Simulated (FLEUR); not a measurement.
# Energy mapping worked by hand: EuO

Can a spin model with one coupling foretell the energy of a further order of EuO?

Method: PBE with U = 6 eV on Eu f; all-electron FLAPW, Dirac cores, scalar-relativistic bands, in FLEUR MaX-R8.1.

**What experiment says.**

“Growth of EuO single crystals at reduced temperatures” (2016, arxiv:1611.07465) quotes from earlier work for EuO, rock salt (undoped EuO, earlier literature): ordering temperature (Curie temperature of pristine EuO) 69 K [literature value quoted for comparison].

### 1. The starting structure

Symmetry: Fm-3m, No. 225, cubic system. Conventional cell: a = 5.144 Å, b = 5.144 Å, c = 5.144 Å, α = 90.00°, β = 90.00°, γ = 90.00°. Nearest to Eu lie 6 O at 2.57 Å. Nearest to O lie 6 Eu at 2.57 Å. Farther neighbours and most contacts between anions are not listed.

Steps with spin–orbit coupling that held too few empty states are left out.

### 2. The parallel order

All energies count from this run. A Hubbard U acts on the open shell, since semilocal functionals spread its electrons too much.

inpgen writes inp.xml from crystal.txt; cutoffs, mixing, functional, smearing and local orbitals are then set in the file. The k list default-1 (kpts.xml, not shown) is a Γ-centred 10×10×10 mesh; where the ranks do not divide the number of points, some are split in two of half the weight.

inp.xml

```
<?xml version="1.0" encoding="UTF-8" standalone="no"?>
<fleurInput fleurInputVersion="0.39">
   <comment>
      EuO
   </comment>
   <calculationSetup>
      <cutoffs Kmax="3.6" Gmax="10.8" GmaxXC="10.8" numbands="0"/>
      <scfLoop itmax="120" minDistance="0.0001" maxIterBroyd="15" imix="Anderson" alpha="0.05" precondParam="0.0" spinf="2.0" sdNocoIR="T"/>
      <coreElectrons ctail="T" frcor="F" kcrel="0" coretail_lmax="0"/>
      <xcFunctional name="pbe" relativisticCorrections="F"/>
      <magnetism jspins="2"/>
      <soc l_soc="F" theta="0.0" phi="0.0" spav="F"/>
      <expertModes spex="0" secvar="F"/>
      <geometryOptimization l_f="F" forcealpha="1.0" forcemix="BFGS" epsdisp="0.00001" epsforce="0.00001"/>
      <ldaU l_linMix="F" mixParam="0.05" spinf="1.0"/>
   </calculationSetup>
   <cell>
      <bzIntegration valenceElectrons="23.0" mode="hist" fermiSmearingEnergy="0.00367493">
         <kPointListSelection listName="default-1"/>
         <xi:include xmlns:xi="http://www.w3.org/2001/XInclude" href="kpts.xml"> </xi:include>
      </bzIntegration>
      <xi:include xmlns:xi="http://www.w3.org/2001/XInclude" href="sym.xml"> </xi:include>
      <bulkLattice scale="1.0">
         <bravaisMatrix>
            <row-1>    0.0000000000000000     4.8602811061649698     4.8602811061649698</row-1>
            <row-2>    4.8602811061649698     0.0000000000000000     4.8602811061649698</row-2>
            <row-3>    4.8602811061649698     4.8602811061649698     0.0000000000000000</row-3>
         </bravaisMatrix>
      </bulkLattice>
   </cell>
   <atomSpecies>
      <species name="Europium (7.000" element="Eu" atomicNumber="63">
         <mtSphere radius="2.8" gridPoints="925" logIncrement="0.014"/>
         <atomicCutoffs lmax="10" lnonsphr="8"/>
         <electronConfig flipSpins="F">
            <coreConfig>(1s1/2) (2s1/2) (2p1/2) (2p3/2) (3s1/2) (3p1/2) (3p3/2) (4s1/2) (3d3/2) (3d5/2) (4p1/2) (4p3/2) (4d3/2) (4d5/2)</coreConfig>
            <valenceConfig>(5s1/2) (5p1/2) (5p3/2) (6s1/2) (4f5/2) (4f7/2)</valenceConfig>
            <stateOccupation state="(4f5/2)" spinUp="3.0" spinDown="0.0"/>
            <stateOccupation state="(4f7/2)" spinUp="4.0" spinDown="0.0"/>
         </electronConfig>
         <energyParameters s="6" p="6" d="5" f="4"/>
         <ldaU l="3" U="6.0" J="0.0" l_amf="F"/>
         <lo type="SCLO" l="0" n="5" eDeriv="0"/>
         <lo type="SCLO" l="1" n="5" eDeriv="0"/>
      </species>
      <species name="Oxygen (O)" element="O" atomicNumber="8">
         <mtSphere radius="1.71" gridPoints="565" logIncrement="0.019"/>
         <atomicCutoffs lmax="6" lnonsphr="4"/>
         <electronConfig flipSpins="F">
            <coreConfig>(1s1/2)</coreConfig>
            <valenceConfig>(2s1/2) (2p1/2) (2p3/2)</valenceConfig>
            <stateOccupation state="(2p1/2)" spinUp="0.666667" spinDown="0.666667"/>
            <stateOccupation state="(2p3/2)" spinUp="1.333333" spinDown="1.333333"/>
         </electronConfig>
         <energyParameters s="2" p="2" d="3" f="4"/>
      </species>
   </atomSpecies>
   <atomGroups>
      <atomGroup species="Europium (7.000">
         <relPos label="                   1">.0000000000 .0000000000 .0000000000</relPos>
         <force calculate="T" relaxXYZ="TTT"/>
      </atomGroup>
      <atomGroup species="Oxygen (O)">
         <relPos label="                   2">1.000/2.000 1.000/2.000 1.000/2.000</relPos>
         <force calculate="T" relaxXYZ="TTT"/>
      </atomGroup>
   </atomGroups>
   <output dos="F" band="F" slice="F">
      <bandDOS minEnergy="-.5*Htr" maxEnergy="0.5*Htr" sigma="0.015" storeEVData="T"/>
      <plotting iplot="0" polar="F">
         <plot TwoD="T" vec1="  1.0  0.0  0.0" vec2="  0.0  1.0  0.0" vec3="  0.0  0.0  1.0" zero="  0.0  0.0  0.0" file="plot"/>
      </plotting>
      <moessbauerParams electricFieldGradient="F" isomerShift="F" coreHyperfine="F" valenceHyperfine="F"/>
   </output>
</fleurInput>
```

crystal.txt

```
EuO
&input film=F cartesian=F /
0.00000000000  2.57195000000  2.57195000000
2.57195000000  0.00000000000  2.57195000000
2.57195000000  2.57195000000  0.00000000000
1.8897261246
1.0 1.0 1.0

2
63 0.00000000000  0.00000000000  0.00000000000 : 7.000
8 0.50000000000  0.50000000000  0.50000000000

&kpt div1=10 div2=10 div3=10 gamma=T /
```

Run with:

```bash
$ OMP_NUM_THREADS=1 inpgen -f crystal.txt > inpgen.log  # inp.xml is then edited as shown
$ OMP_NUM_THREADS=1 mpirun -n 2 fleur_MPI > fleur.log
```

Output:

```text
Welcome to FLEUR        (www.flapw.de)
      MaX-Release 8.1          (www.max-centre.eu)

 ========== k-point set info ==========
 Selected k-point list: default-1
 k-point list type: mesh
 0 x 0 x 0
 Number of k points: 48

 [... set-up left out ...]
 no density matrix found ... skipping LDA+U
 Reset of history
 Iteration:     1   Distance:      53.35653010 me/bohr^3
 Iteration:     2   Distance:      15.72526907 me/bohr^3
 Iteration:     3   Distance:      13.17436421 me/bohr^3
 Iteration:     4   Distance:      21.86814532 me/bohr^3
[...]
[... left out ...]
            <freeEnergy value="-10927.8453722110"/>
            <extrapolationTo0K value="-10927.8453293131"/>
         </totalEnergy>
         [... left out ...]
         <ldaUDensityMatrixConvergence>
            <distance spin="1" distance="0.000000"/>
            <distance spin="2" distance="0.000000"/>
         </ldaUDensityMatrixConvergence>
         <densityConvergence units="me/bohr^3">
            <chargeDensity spin="1" distance="0.0000685017"/>
            <chargeDensity spin="2" distance="0.0000389857"/>
            <overallChargeDensity distance="0.0000525315"/>
            <spinDensity distance="0.0000983116"/>
         </densityConvergence>
      </iteration>
```

Run time: 32 s. Hardware: 2 MPI ranks of AMD EPYC 7R43, shared host; peak memory 0.17 GiB; 63 s of CPU time.

Spin moment in the muffin-tin sphere by atom:

```tsv
atom	spin moment in the muffin-tin sphere (μB)
Eu1	6.95
O2	-0.09
```

Numbers from this step:

```
free energy                                                       : -297361.8213 eV
program's band gap on this mesh (in a metal only a level spacing) : 0.3167 eV
magnetization                                                     : 7 μB
final state                                                       : ferromagnetic, with opposed induced moments
```

After 20 cycles the largest moment stands at 6.95 μB.

### 3. The orders used for the fit

The other orders were run with the same settings, on meshes that hold the same points. Free energies are divided by the number of Eu atoms; q is in fractions of the reciprocal vectors of the first run's cell.

```tsv
order	atoms	mesh	free energy (eV)	eV per Eu	largest moment (μB)
F +	2	10×10×10	-297361.8213	-297361.8213	6.95
AF q=(0,1/2,1/2) +-	4	10×5×10	-594723.5973	-297361.7987	6.92
```

### 4. Counting neighbours

With E = −Σ J e_i·e_j over ordered pairs of unit vectors, turning a neighbour from parallel to opposed costs 2J a Eu atom. So an order lies 2 Σ n J over the parallel one, n being the opposed neighbours in each shell.

```tsv
shell	distance (Å)	neighbours	opposed in AF q=(0,1/2,1/2) +-	opposed in AF q=(0,0,1/2) +-
J1	3.64	12	8	6
J2	5.14	6	0	6
```

Only J1 is kept.

### 5. Solving

```
2 × 8 × J1 = +22.6 meV    (AF q=(0,1/2,1/2) +-)
J1 = +1.41 meV
```

### 6. The test

The couplings now give the orders that were left out:

```
2 × 6 × (+1.41) = +16.9 meV    (AF q=(0,0,1/2) +-)
```

The runs themselves:

```tsv
order	atoms	mesh	free energy (eV)	eV per Eu	largest moment (μB)	over the parallel order (meV)	foretold (meV)
AF q=(0,0,1/2) +-	4	10×10×5	-594723.6031	-297361.8015	6.93	+19.7	+16.9
```

### 7. One more shell

One try is to add the next shell, though changing moments can also cause the miss. Both differences then fix both couplings, and no order is left for a test.

```
2 × 8 × J1 = +22.6 meV    (AF q=(0,1/2,1/2) +-)
2 × 6 × J1 + 2 × 6 × J2 = +19.7 meV    (AF q=(0,0,1/2) +-)
J1 = +1.41 meV
J2 = +0.23 meV
```

### 8. Mean-field temperature

```
gain of F + over disorder = (12 − 2 × 0) × (+1.41) + (6 − 2 × 0) × (+0.23) = 18.3 meV
T = 2 × 18.3 / (3 × 0.08617) = 142 K
```

### 9. Outcome

```json
{
 "effective coupling of the reversed pairs, counted on J1 (Eu–Eu at 3.64 Å)": "1.41 meV",
 "largest miss on the orders left out": "2.8 meV",
 "J1 with two shells": "1.41 meV",
 "J2 with two shells": "0.23 meV",
 "mean-field ordering temperature": "142 K"
}
```

What this shows: The model misses the order left out by 2.8 meV, 12 % of the largest distance from the parallel order, so it holds only roughly. With the next shell added the couplings are J1 = +1.41 and J2 = +0.23 meV, untested. The largest moments of the orders differ by 0.41 % of the greatest. One difference fixes one number: it sums all reversed shells and need not be the coupling of the nearest one, even in sign. Mean field overstates the temperature of the model, and classical spins understate it for small quantum spins, by up to the factor (S+1)/S. The f shell is half filled, so the spin-only picture is fair.

Computed beside measured:

```
                             quantity  measured  PBE with U = 6 eV on Eu f
ordering temperature (mean field) (K)        69             142 (+105.2 %)
```

Measured values from arxiv:1611.07465 (2016).

Verdict: The ordering temperature is off by +105.2 %: a clear miss. No cell relaxation is part of this session.

[Logs and program files are shortened in this print: banners, set-up blocks, solver, clock and traceback lines can be left out without a mark of their own.]

[Logs are printed without paths, hosts, clocks, repeated set-up lines and the standing remarks that a program may print on its own settings, such as how far it seeks lower states.]

[Hosts, paths, dates, database ids (printed as entryN), source tags and the programs' standing remarks are cut or masked in the printed files.]

[Where a cell is said to come from a database of computed structures, the database is the Materials Project.]
